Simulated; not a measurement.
# FeAgO2: parallel and opposed starts

Aim: find out whether FeAgO2 carries moments, and which collinear order costs least.

Method: PBEsol with U = 4.5 eV on Fe d; plane-wave spin-polarised DFT, collinear, default PAW files, self-consistent single point.

### Step 1. The structure

It takes space group R-3m (No. 166, trigonal). Conventional cell: a = 3.039 Å, b = 3.039 Å, c = 18.590 Å, α = 90.00°, β = 90.00°, γ = 120.00°. Fe has 6 O at 2.04 Å nearest. Ag has 2 O at 2.07 Å nearest. O has 3 Fe at 2.04 Å and 1 Ag at 2.07 Å nearest. Farther neighbours and most contacts between anions are not listed.

### Step 2. Start 1: ferro +

A self-consistent run from these starting moments shows which magnetic state they lead to.

All moments start parallel, the simplest order.

Contents of input.yaml:

```yaml
crystal:
  lattice:
    - [1.51955, 0.8773126015, 6.1966666667]
    - [-1.51955, 0.8773126015, 6.1966666667]
    - [0.0, -1.7546252031, 6.1966666667]
  atoms:
    - { symbol: Fe, position: [0.5, 0.5, 0.5], spin: 4.0 }
    - { symbol: Ag, position: [0.0, 0.0, 0.0] }
    - { symbol: O, position: [0.1112, 0.1112, 0.1112] }
    - { symbol: O, position: [0.8888, 0.8888, 0.8888] }
magnetization:
  spin_polarized: true
kpoints:
  mp_grid: { grid: [10, 10, 10] }
hamiltonian:
  xc: pbesol
  hubbard: { sites: [{ species: Fe, l: d, u_eff: 4.5 }] }
scf:
  occupations: { method: fermi_dirac, width: 0.1 }
checkpoint:
  write: ground.run
  compress: false
  write_wavefunctions: false
  write_every: 100000
```

Launch:

```
dft run input.yaml --threads 4 --pin off --max-ram 8192MiB --backend cpu --events-out ev --progress --plain --runs-dir out
```

Numbers of over 12 decimals in the logs are rounded to 6 here.

Log:

```text
basis.fft_grid_basis auto: the FFT boxes are laid along the combinations [[1, 0, -1], [0, 1, -1], [0, 0, 1]] of the cell's own vectors, 3.039, 3.039 and 6.440 Å long. The dense box has 24×24×45 points. Along the cell's own vectors, as sized, it would have 45×45×45, 3.52 times as many. Of the 12 symmetry operations that the crystal satisfies within crystal.symmetry.tolerance (time reversal apart; of a slab, those that [...]
Fe: projections on atomic orbitals take those of the free atom [Ne] 3s2 3p6 3d6 4s2, of charge +0.00 (hamiltonian.pseudopotentials.projection_atoms); the dataset's partial waves leave at most 1.1e-6 of an orbital's norm unspanned inside its sphere
Ag: projections on atomic orbitals take those of the free atom [Ar 3d10] 4s2 4p6 4d10 5s1, of charge +0.00 (hamiltonian.pseudopotentials.projection_atoms); the dataset's partial waves leave at most 1.2e-5 of an orbital's norm unspanned inside its sphere
O: projections on atomic orbitals take those of the free atom [He] 2s2 2p4, of charge +0.00 (hamiltonian.pseudopotentials.projection_atoms); the dataset's partial waves leave at most 1.9e-8 of an orbital's norm unspanned inside its sphere
Engine: dft, aarch64-unknown-linux-gnu
Pseudopotentials: kind: paw
Pseudopotential: Fe, paw, valence charge 16, recommended cutoff 420 eV (normal), Fe.paw
Pseudopotential: Ag, paw, valence charge 19, recommended cutoff 420 eV (normal), Ag.paw
Pseudopotential: O, paw, valence charge 6, recommended cutoff 420 eV (normal), O.paw
Functional definition: PBEsol
  exchange = pbesol_x
  correlation = pbesol_c
Crystal: 4 atoms, lattice volume = 49.565 Å³
Basis set: ecut = 420 eV, 951 PW (Γ), FFT grids on a1−a3, a2−a3, a3
Bands: 31, of which v1, the nominal top of the filled ones, is band 24 counted from 1 (23 counted from 0)
Symmetry: 12 space group operations
Space group: R-3m (ITA 166), of the structure as read, at distance tolerance 3.7e-5 Å
Magnetic group: BNS 166.97 (UNI 1327), of the structure as read, at distance tolerance 3.7e-5 Å
k-points: 116 of 1000
Non-local potential: Fe, projectors of the file, l = 0: 3, l = 1: 2, l = 2: 3, l = 3: 1
Non-local potential: Ag, projectors of the file, l = 0: 3, l = 1: 2, l = 2: 2, l = 3: 1
Non-local potential: O, projectors of the file, l = 0: 2, l = 1: 2, l = 2: 1
PAW form: soft (Blöchl's): semilocal exchange-correlation on the pseudo side does not see the compensation charge
PAW frozen core: Fe, regenerated for the run's functional, and the local potential with it (the file was generated under x = pbe(κ = 0.804, μ = 0.219515), c = pbe(β = 0.066725))
PAW frozen core: Ag, regenerated for the run's functional, and the local potential with it (the file was generated under x = pbe(κ = 0.804, μ = 0.219515), c = pbe(β = 0.066725))
PAW frozen core: O, regenerated for the run's functional, and the local potential with it (the file was generated under x = pbe(κ = 0.804, μ = 0.219515), c = pbe(β = 0.066725))
PAW one-centre angular grid: Fe, 590 points (default); XC on 64 Gauss nodes
PAW one-centre angular grid: Ag, 590 points (default); XC on 64 Gauss nodes
PAW one-centre angular grid: O, 110 points (default); XC on 64 Gauss nodes
Initial density: superposition of atomic densities (chi_scale 0.1, normalization cell, long waves kept (reshape's long-wave potential 0.59 eV rms))
Starting moments: Σ|m| = 4 μB on 1 of 4 sites
Initial wavefunctions: pseudopotential atomic-orbital guess
Functional: x = pbesol(κ = 0.804, μ = 0.123457), c = pbesol(β = 0.046)
SCF iter   1: F=—  HF=-13088.961385 eV  |F-HF|=—  |Δ(HF+E_count)|=         —  Δρ=5.52e-2 (↑4.62e-2 ↓5.52e-2)  dr2=2.69e0  dr2_m=6.76e-1  M=4.858 μB ∫|m|=4.858 μB  β_m=1.00  ethr=3.10e-3  ⟨swp⟩=5.2  Hψ=24890  notcnv=0
preconditioner: auto → Kerker (q_TF=auto, 2.704 Å⁻¹)  [metal: Δε(μ)=0.010 eV  Ē_g=12.173 eV  σ=0.100 eV  W_gap=0.03  n_scr=16 (ndim 8)  ℏωp=29.4 eV  f_vac=0.000  D(μ)=1.06/eV (n_scr^D=2)]
spin=Collinear: Kerker preconditioning applied to the charge; magnetization (m = ρ↑ − ρ↓) channel mixes plain (no charge-response kernel on spin).
SCF iter   2: F=—  HF=-13088.799613 eV  |F-HF|=—  |Δ(HF+E_count)|=   1.62e-1  Δρ=2.46e-2 (↑1.84e-2 ↓2.46e-2)  dr2=1.53e0  dr2_m=4.04e-2  M=4.994 μB ∫|m|=4.994 μB  β_m=1.00  ethr=3.10e-3  ⟨swp⟩=2.0  Hψ=10316  notcnv=0  defer=115
preconditioner: auto → none  [insulator: Δε(μ)=0.401 eV  Ē_g=12.300 eV  σ=0.100 eV  W_gap=0.68  n_scr=16 (ndim 8)  ℏωp=29.4 eV  f_vac=0.001  D(μ)=0.06/eV (n_scr^D=0)  ε∞_Penn≈6.7]
SCF iter   3: F=—  HF=-13088.809192 eV  |F-HF|=—  |Δ(HF+E_count)|=   9.58e-3  Δρ=2.84e-2 (↑1.19e-2 ↓2.84e-2)  dr2=5.84e-1  dr2_m=5.99e-2  M=4.930 μB ∫|m|=4.930 μB  β_m=0.30  ethr=3.10e-3  ⟨swp⟩=3.1  Hψ=13680  notcnv=0  defer=128
SCF iter   4: F=—  HF=-13088.929030 eV  |F-HF|=—  |Δ(HF+E_count)|=   1.20e-1  Δρ=6.83e-3 (↑6.56e-3 ↓6.83e-3)  dr2=8.55e-2  dr2_m=1.81e-3  M=4.998 μB ∫|m|=4.998 μB  β_m=1.00  ethr=1.24e-3  ⟨swp⟩=2.6  Hψ=12675  notcnv=0  defer=170
SCF iter   5: F=—  HF=-13089.018119 eV  |F-HF|=—  |Δ(HF+E_count)|=   8.91e-2  Δρ=2.73e-3 (↑2.73e-3 ↓2.61e-3)  dr2=5.23e-3  dr2_m=1.15e-3  M=4.997 μB ∫|m|=4.997 μB  β_m=0.30  ethr=1.82e-4  ⟨swp⟩=2.2  Hψ=11063  notcnv=0  defer=125
SCF iter   6: F=—  HF=-13089.067302 eV  |F-HF|=—  |Δ(HF+E_count)|=   4.92e-2  Δρ=1.57e-3 (↑9.89e-4 ↓1.57e-3)  dr2=7.20e-4  dr2_m=3.94e-4  M=4.998 μB ∫|m|=4.998 μB  β_m=1.00  ethr=1.11e-5  ⟨swp⟩=2.1  Hψ=13427  notcnv=0  defer=110
SCF iter   7: F=—  HF=-13089.092227 eV  |F-HF|=—  |Δ(HF+E_count)|=   2.49e-2  Δρ=4.85e-4 (↑3.51e-4 ↓4.85e-4)  dr2=6.85e-5  dr2_m=3.40e-5  M=4.998 μB ∫|m|=4.998 μB  β_m=1.00  ethr=1.53e-6  ⟨swp⟩=2.0  Hψ=12383  notcnv=0  defer=110
SCF iter   8: F=—  HF=-13089.104013 eV  |F-HF|=—  |Δ(HF+E_count)|=   1.18e-2  Δρ=2.24e-4 (↑2.24e-4 ↓2.18e-4)  dr2=2.68e-5  dr2_m=9.86e-6  M=4.999 μB ∫|m|=4.999 μB  β_m=1.00  ethr=1.46e-7  ⟨swp⟩=2.0  Hψ=12575  notcnv=0  defer=110
SCF iter   9: F=—  HF=-13089.110094 eV  |F-HF|=—  |Δ(HF+E_count)|=   6.08e-3  Δρ=1.81e-4 (↑1.13e-4 ↓1.81e-4)  dr2=9.40e-6  dr2_m=4.85e-6  M=4.999 μB ∫|m|=4.999 μB  β_m=0.30  ethr=5.69e-8  ⟨swp⟩=2.0  Hψ=12559  notcnv=0  defer=110
Mixer restart at iter 9: flushing history
spin-set hold released at iteration 9 (settled: charge residual and site-moment steps within their bounds): the magnetisation degrees of freedom join the quasi-Newton model from the next iteration; the mixer history was flushed
SCF iter  10: F=—  HF=-13089.113346 eV  |F-HF|=—  |Δ(HF+E_count)|=   3.25e-3  Δρ=2.16e-4 (↑1.41e-4 ↓2.16e-4)  dr2=6.43e-6  dr2_m=8.55e-6  M=4.999 μB ∫|m|=4.999 μB  β_m=0.65  ethr=2.00e-8  ⟨swp⟩=2.0  Hψ=12556  notcnv=0  defer=110
SCF iter  11: F=—  HF=-13089.116869 eV  |F-HF|=—  |Δ(HF+E_count)|=   3.52e-3  Δρ=2.75e-4 (↑1.56e-4 ↓2.75e-4)  dr2=1.16e-4  dr2_m=3.88e-6  M=4.999 μB ∫|m|=4.999 μB  β_m=0.57  ethr=1.37e-8  ⟨swp⟩=3.0  Hψ=17491  notcnv=0  defer=110
SCF iter  12: F=—  HF=-13089.116860 eV  |F-HF|=—  |Δ(HF+E_count)|=   8.85e-6  Δρ=2.81e-4 (↑1.03e-4 ↓2.81e-4)  dr2=5.92e-5  dr2_m=8.48e-6  M=4.999 μB ∫|m|=4.999 μB  β_m=0.55  ethr=1.37e-8  ⟨swp⟩=2.6  Hψ=12924  notcnv=0  defer=110
SCF iter  13: F=—  HF=-13089.116863 eV  |F-HF|=—  |Δ(HF+E_count)|=   2.50e-6  Δρ=1.11e-4 (↑1.11e-4 ↓1.08e-4)  dr2=2.15e-5  dr2_m=1.71e-6  M=4.999 μB ∫|m|=4.999 μB  β_m=0.53  ethr=1.37e-8  ⟨swp⟩=2.0  Hψ=12310  notcnv=0  defer=110
SCF iter  14: F=—  HF=-13089.116861 eV  |F-HF|=—  |Δ(HF+E_count)|=   1.70e-6  Δρ=9.31e-5 (↑1.35e-5 ↓9.31e-5)  dr2=4.27e-6  dr2_m=9.24e-7  M=4.999 μB ∫|m|=4.999 μB  β_m=0.53  ethr=1.37e-8  ⟨swp⟩=2.1  Hψ=10342  notcnv=0  defer=110
SCF iter  15: F=—  HF=-13089.116861 eV  |F-HF|=—  |Δ(HF+E_count)|=   1.12e-7  Δρ=2.13e-5 (↑5.92e-6 ↓2.13e-5)  dr2=1.73e-7  dr2_m=7.68e-8  M=4.999 μB ∫|m|=4.999 μB  β_m=0.64  ethr=9.09e-9  ⟨swp⟩=1.5  Hψ=8901  notcnv=0  defer=110
iter 16 met the thresholds in force, and the SCF goes on: an eigenvalue changes by 1.05 meV, over its tolerance of 0.50 meV (output.eigenvalues, Limitations)
SCF iter  16: F=-13089.116861 eV  HF=-13089.116861 eV  |F-HF|=2.42e-8  |Δ(HF+E_count)|=   2.44e-9  Δρ=7.43e-6 (↑3.26e-6 ↓7.43e-6)  dr2=2.84e-8  dr2_m=7.47e-9  M=4.999 μB ∫|m|=4.999 μB  β_m=0.61  ethr=2.13e-10  ⟨swp⟩=2.1  Hψ=13605  notcnv=0
SCF iter  17: F=-13089.116861 eV  HF=-13089.116861 eV  |F-HF|=8.73e-10  |Δ(HF+E_count)|=   4.41e-9  Δρ=9.55e-7 (↑6.26e-7 ↓9.55e-7)  dr2=1.09e-9  dr2_m=7.05e-11  M=4.999 μB ∫|m|=4.999 μB  ethr=6.04e-11  ⟨swp⟩=1.0  Hψ=19307  notcnv=0
SCF 1 converged in 17 iterations: F = -13089.116861 eV  dr2 = 1.09e-9
  greatest PAW one-centre occupation: 1.002 electrons in one spin orbital (limit 2), on the Fe atom at site 0 (counted from 0), in its partial waves of l = 1
SCF converged after 17 iterations
an eigenvalue changed by more than its tolerance at an iteration that met the thresholds in force, so the SCF went on 1 time: the last check found none over its tolerance
Magnetization: 4.9991 μB (25.9995 up, 21.0005 down)
Absolute magnetization: 4.9993 μB (∫|ρ↑−ρ↓|, with the PAW one-centre terms)
Spin contamination: 0.0047 ħ² per cell (⟨S²⟩ above its minimum at these occupations)
Per-site moments (μB) at R_I (Å): [(3.944139, 0.839509), (0.039675, 0.852723), (0.285299, 0.839509), (0.285299, 0.839509)]
Free energy (F): -13089.116861 eV
Harris-Foulkes:  -13089.116861 eV  (|F-HF|=8.73e-10)
Internal energy: -13089.116151 eV  (E = F + TS)
E sigma→0 (E₀):  -13089.116506 eV
Entropy (-TS):   -0.000710 eV (-0.178 meV/atom)
Fermi energy:    12.140731 eV
--- Per-component energies (eV) ---
  E_band       = -655.900850
  E_kinetic    = 1208.565590
  E_local      = -5778.701205  (includes V_loc(G=0)·N_el)
  E_nonlocal   = 407.492276
  E_hartree    = 2430.163018
  E_xc         = -441.186698
  E_vxc        = -565.744281  (∫ρ·V_xc dr)
  E_hubbard    = 1.450498  (on-site DFT+U / exact-exchange correction)
  E_vhub       = -10.146385  (the Hubbard potential's part of the band-sum identity)
  E_paw        = -5474.224901  (= ΣΔE_a)
  E_vpaw       = -777.700301  (= ΣTr[D̂ρ^β])
  E_aug_tail   = 0.005625  (compensation charges beyond the density's cutoff)
  E_ewald      = -5443.252870
  E_core_change = 0.572517  (= ΣΔE_core)
  E_smearing   = -0.000710  (= −TS)
  E_closure    = -0.000000  (closes the sum)
  Σ components = -13089.116861   (vs F -13089.116861, Δ=0.00e0)
Occupation matrices written to <dir>
```

Wall time 17 s (4 threads of Arm Neoverse N1, shared host); peak memory 0.6 GiB; 63 s of CPU time.

The column dr2 measures how far the density is from self-consistency, as an energy; F and HF (Harris–Foulkes) agree once it is small.

Site moment by atom:

| atom | site moment (μB) |
| --- | --- |
| Fe1 | 3.94 |
| Ag2 | 0.04 |
| O3 | 0.29 |
| O4 | 0.29 |

The run ends ferromagnetic, with moments up to 3.94 μB.

### Step 3. Order 2, typed as antiferro q=(0,0,1/2) +−

Wavevectors q are in fractions of the reciprocal vectors of the first cell as typed.

Now an order with opposed moments, at the same cutoff and smearing.

The shells start from the occupation matrices of the lowest run so far, in the hope that the orders share one orbital state.

The cell is doubled to 8 atoms to hold this order.

Contents of input.yaml:

```yaml
crystal:
  lattice:
    - [1.51955, 0.8773126015, 6.1966666667]
    - [-1.51955, 0.8773126015, 6.1966666667]
    - [0.0, -3.5092504062, 12.3933333334]
  atoms:
    - { symbol: Fe, position: [0.5, 0.5, 0.25], spin: 4.0 }
    - { symbol: Fe, position: [0.5, 0.5, 0.75], spin: -4.0 }
    - { symbol: Ag, position: [0.0, 0.0, 0.0] }
    - { symbol: Ag, position: [0.0, 0.0, 0.5] }
    - { symbol: O, position: [0.1112, 0.1112, 0.0556] }
    - { symbol: O, position: [0.1112, 0.1112, 0.5556] }
    - { symbol: O, position: [0.8888, 0.8888, 0.4444] }
    - { symbol: O, position: [0.8888, 0.8888, 0.9444] }
magnetization:
  spin_polarized: true
kpoints:
  mp_grid: { grid: [10, 10, 5] }
hamiltonian:
  xc: pbesol
  hubbard:
    occupation_matrices:
      a0_more:
        matrix:
          - [0.9975, 0.0, 0.0, 0.0, 0.0]
          - [0.0, 0.9956, 0.0, 0.0, -0.0021]
          - [0.0, 0.0, 0.9956, -0.0021, 0.0]
          - [0.0, 0.0, -0.0021, 0.996, 0.0]
          - [0.0, -0.0021, 0.0, 0.0, 0.996]
      a0_less:
        matrix:
          - [0.0621, 0.0, 0.0, 0.0, 0.0]
          - [0.0, 0.2107, 0.0, 0.0, 0.1045]
          - [0.0, 0.0, 0.2107, 0.1045, 0.0]
          - [0.0, 0.0, 0.1045, 0.1672, 0.0]
          - [0.0, 0.1045, 0.0, 0.0, 0.1672]
    sites:
      - { site: 0, l: d, u_eff: 4.5, starting_ns: [{ spin: up, occupation_matrix: a0_more }, { spin: down, occupation_matrix: a0_less }] }
      - { site: 1, l: d, u_eff: 4.5, starting_ns: [{ spin: up, occupation_matrix: a0_less }, { spin: down, occupation_matrix: a0_more }] }
scf:
  occupations: { method: fermi_dirac, width: 0.1 }
  lower_state_search: "off"
checkpoint:
  write: ground.run
  compress: false
  write_wavefunctions: false
  write_every: 100000
```

Log:

```text
[...]
Crystal: 8 atoms, lattice volume = 99.131 Å³
Basis set: ecut = 420 eV, 1917 PW (Γ), FFT grids on a1−a2, a2, −a1−a2+a3
Bands: 62, of which v1, the nominal top of the filled ones, is band 47 counted from 1 (46 counted from 0)
Symmetry: 4 space group operations
[...]
k-points: 141 of 500
[...]
Starting moments: Σ|m| = 8 μB on 2 of 8 sites
Starting magnetic order: antiferromagnet; a translation exchanges its spin sublattices: spin-degenerate at every k-point
[...]
SCF iter   1: F=—  HF=-26178.380875 eV  |F-HF|=—  |Δ(HF+E_count)|=         —  Δρ=4.83e-2 (↑4.83e-2 ↓4.83e-2)  dr2=5.52e0  dr2_m=1.04e0  M=0.000 μB ∫|m|=8.693 μB  β_m=1.00  ethr=3.10e-3  ⟨swp⟩=5.1  Hψ=28853  notcnv=0  defer=67
[...]
spin=Collinear: Resta preconditioning applied to the charge; magnetization (m = ρ↑ − ρ↓) channel mixes plain (no charge-response kernel on spin).
SCF iter   2: F=—  HF=-26177.715085 eV  |F-HF|=—  |Δ(HF+E_count)|=   6.66e-1  Δρ=2.02e-2 (↑2.02e-2 ↓2.02e-2)  dr2=2.26e0  dr2_m=7.46e-2  M=0.000 μB ∫|m|=9.013 μB  β_m=1.00  ethr=3.10e-3  ⟨swp⟩=2.0  Hψ=11575  notcnv=0  defer=511
[...]
SCF iter   7: F=—  HF=-26178.252446 eV  |F-HF|=—  |Δ(HF+E_count)|=   3.13e-2  Δρ=6.14e-4 (↑6.14e-4 ↓6.14e-4)  dr2=7.82e-4  dr2_m=1.17e-4  M=0.000 μB ∫|m|=8.965 μB  β_m=0.30  ethr=6.13e-6  ⟨swp⟩=2.0  Hψ=16596  notcnv=0  defer=544
[...]
spin-set hold released at iteration 7 (site moments contracting): the magnetisation degrees of freedom join the quasi-Newton model from the next iteration; the mixer history was flushed
SCF iter   8: F=—  HF=-26178.267366 eV  |F-HF|=—  |Δ(HF+E_count)|=   1.49e-2  Δρ=4.34e-4 (↑4.34e-4 ↓4.34e-4)  dr2=2.54e-4  dr2_m=7.91e-5  M=0.000 μB ∫|m|=8.971 μB  β_m=0.65  ethr=8.32e-7  ⟨swp⟩=2.0  Hψ=10778  notcnv=0  defer=544
[...]
SCF iter  14: F=-26178.282312 eV  HF=-26178.282312 eV  |F-HF|=2.17e-8  |Δ(HF+E_count)|=   7.56e-8  Δρ=4.12e-6 (↑4.12e-6 ↓4.12e-6)  dr2=3.84e-8  dr2_m=2.76e-9  M=0.000 μB ∫|m|=8.981 μB  ethr=1.06e-10  ⟨swp⟩=2.0  Hψ=21827  notcnv=0
SCF 1 converged in 14 iterations: F = -26178.282312 eV  dr2 = 3.84e-8
[...]
SCF converged after 14 iterations
Magnetization: 0.0000 μB (47.0000 up, 47.0000 down)
Absolute magnetization: 8.9918 μB (∫|ρ↑−ρ↓|, with the PAW one-centre terms)
[...]
Per-site moments (μB) at R_I (Å): [(3.920224, 0.839509), (-3.920224, 0.839509), (4.478716385890654e-17, 0.852723), (-4.4408416611943847e-17, 0.852723), (0.085767, 0.839509), (-0.085767, 0.839509), (0.085767, 0.839509), (-0.085767, 0.839509)]
Free energy (F): -26178.282312 eV
[...]
Internal energy: -26178.281632 eV  (E = F + TS)
E sigma→0 (E₀):  -26178.281972 eV
Entropy (-TS):   -0.000680 eV (-0.085 meV/atom)
Fermi energy:    12.163434 eV
[...]
--- Specified on-site occupations, and those of the state reported ---
  electrons in the specified blocks: 11.5972 specified, 11.6125 found
  site 1 (l=d) ↑: largest change of an orbital's occupation 0.0144; electrons 0.8179 specified, 0.8310 found; spectral distance 0.0162
  site 0 (l=d) ↓: largest change of an orbital's occupation 0.0144; electrons 0.8179 specified, 0.8310 found; spectral distance 0.0162
[...]
Occupation matrices written to <dir>
```

The job ended after 34 s (4 threads; peak memory 1.4 GiB; 2.2 min of CPU time).

Site moment by atom:

| atom | site moment (μB) |
| --- | --- |
| Fe1 | 3.92 |
| Fe2 | -3.92 |
| Ag3 | 0.00 |
| Ag4 | 0.00 |
| O5 | 0.09 |
| O6 | -0.09 |
| O7 | 0.09 |
| O8 | -0.09 |

The run ends antiferromagnetic, with moments up to 3.92 μB, 6.07 meV an atom below the first run in free energy.

### Step 4. Run 3 (antiferro q=(1/2,1/2,1/2) +−)

A self-consistent run from these starting moments shows which magnetic state they lead to.

The shells start from the occupation matrices of the lowest run so far, in the hope that the orders share one orbital state.

The cell is doubled to 8 atoms to hold this order.

This run holds the same structure in another cell (a 6.440 → 12.881 Å, b 6.440 → 12.517 Å, c 12.881 → 12.517 Å, α 27.3 → 13.9°, β 27.3 → 13.6°, γ 27.3 → 13.6°).

Contents of input.yaml:

```yaml
crystal:
  lattice:
    - [3.0391, 1.754625203, 12.3933333334]
    - [0.0, 1.754625203, 12.3933333334]
    - [1.51955, -0.8773126016, 12.3933333334]
  atoms:
    - { symbol: Fe, position: [0.75, 0.5, 0.5], spin: 4.0 }
    - { symbol: Fe, position: [0.25, 0.5, 0.5], spin: -4.0 }
    - { symbol: Ag, position: [0.0, 0.0, 0.0] }
    - { symbol: Ag, position: [0.5, 0.0, 0.0] }
    - { symbol: O, position: [0.9444, 0.1112, 0.1112] }
    - { symbol: O, position: [0.4444, 0.1112, 0.1112] }
    - { symbol: O, position: [0.5556, 0.8888, 0.8888] }
    - { symbol: O, position: [0.0556, 0.8888, 0.8888] }
magnetization:
  spin_polarized: true
kpoints:
  mp_grid: { grid: [5, 10, 10] }
hamiltonian:
  xc: pbesol
  hubbard:
    occupation_matrices:
      a0_more:
        matrix:
          - [0.9972, 0.0, 0.0005, 0.0001, 0.0]
          - [0.0, 0.993, 0.0, 0.0, -0.0029]
          - [0.0005, 0.0, 0.9942, -0.0028, 0.0]
          - [0.0001, 0.0, -0.0028, 0.9955, 0.0]
          - [0.0, -0.0029, 0.0, 0.0, 0.9955]
      a0_less:
        matrix:
          - [0.0687, 0.0, -0.0038, 0.0034, 0.0]
          - [0.0, 0.2227, 0.0, 0.0, 0.0994]
          - [-0.0038, 0.0, 0.2052, 0.0998, 0.0]
          - [0.0034, 0.0, 0.0998, 0.1638, 0.0]
          - [0.0, 0.0994, 0.0, 0.0, 0.1705]
    sites:
      - { site: 0, l: d, u_eff: 4.5, starting_ns: [{ spin: up, occupation_matrix: a0_more }, { spin: down, occupation_matrix: a0_less }] }
      - { site: 1, l: d, u_eff: 4.5, starting_ns: [{ spin: up, occupation_matrix: a0_less }, { spin: down, occupation_matrix: a0_more }] }
scf:
  occupations: { method: fermi_dirac, width: 0.1 }
  lower_state_search: "off"
checkpoint:
  write: ground.run
  compress: false
  write_wavefunctions: false
  write_every: 100000
```

Log:

```text
Warning: crystal.symmetry: narrowed to the stabiliser of the occupation matrices — unitary ops 12 → 4, anti-unitary 12 → 4; lowered by the specified shells (site 0, l: d), (site 1, l: d); largest admitted image defect 4.4e-16, smallest excluded 1.3e-2 — at a splitting's scale: the group the occupation matrices' own texture admits
[...]
Crystal: 8 atoms, lattice volume = 99.131 Å³
[...]
Free energy (F): -26178.248460 eV
[...]
Internal energy: -26178.247727 eV  (E = F + TS)
E sigma→0 (E₀):  -26178.248094 eV
Entropy (-TS):   -0.000733 eV (-0.092 meV/atom)
Fermi energy:    12.108681 eV
[...]
--- Specified on-site occupations, and those of the state reported ---
  electrons in the specified blocks: 11.6126 specified, 11.6008 found
[...]
Occupation matrices written to <dir>
[key lines of the parts left out:]
SCF converged after 14 iterations
Magnetization: 0.0000 μB (47.0000 up, 47.0000 down)
```

Run time: 33 s. Hardware: 4 threads; peak memory 1.4 GiB; 2.2 min of CPU time.

Site moment by atom:

| atom | site moment (μB) |
| --- | --- |
| Fe1 | 3.94 |
| Fe2 | -3.94 |
| Ag3 | 0.00 |
| Ag4 | 0.00 |
| O5 | -0.28 |
| O6 | 0.28 |
| O7 | -0.28 |
| O8 | 0.28 |

The run ends antiferromagnetic, with moments up to 3.94 μB, 1.84 meV an atom below the first run in free energy.

(Continued in part 2 of 2.)

[Logs and program files are shortened in this print: banners, set-up blocks, solver, clock and traceback lines can be left out without a mark of their own.]

[Logs are printed without paths, hosts, clocks, repeated set-up lines and the standing remarks that a program may print on its own settings, such as how far it seeks lower states.]

[Hosts, paths, dates, database ids (printed as entryN), source tags and the programs' standing remarks are cut or masked in the printed files.]

[Where a cell is said to come from a database of computed structures, the database is the Materials Project.]
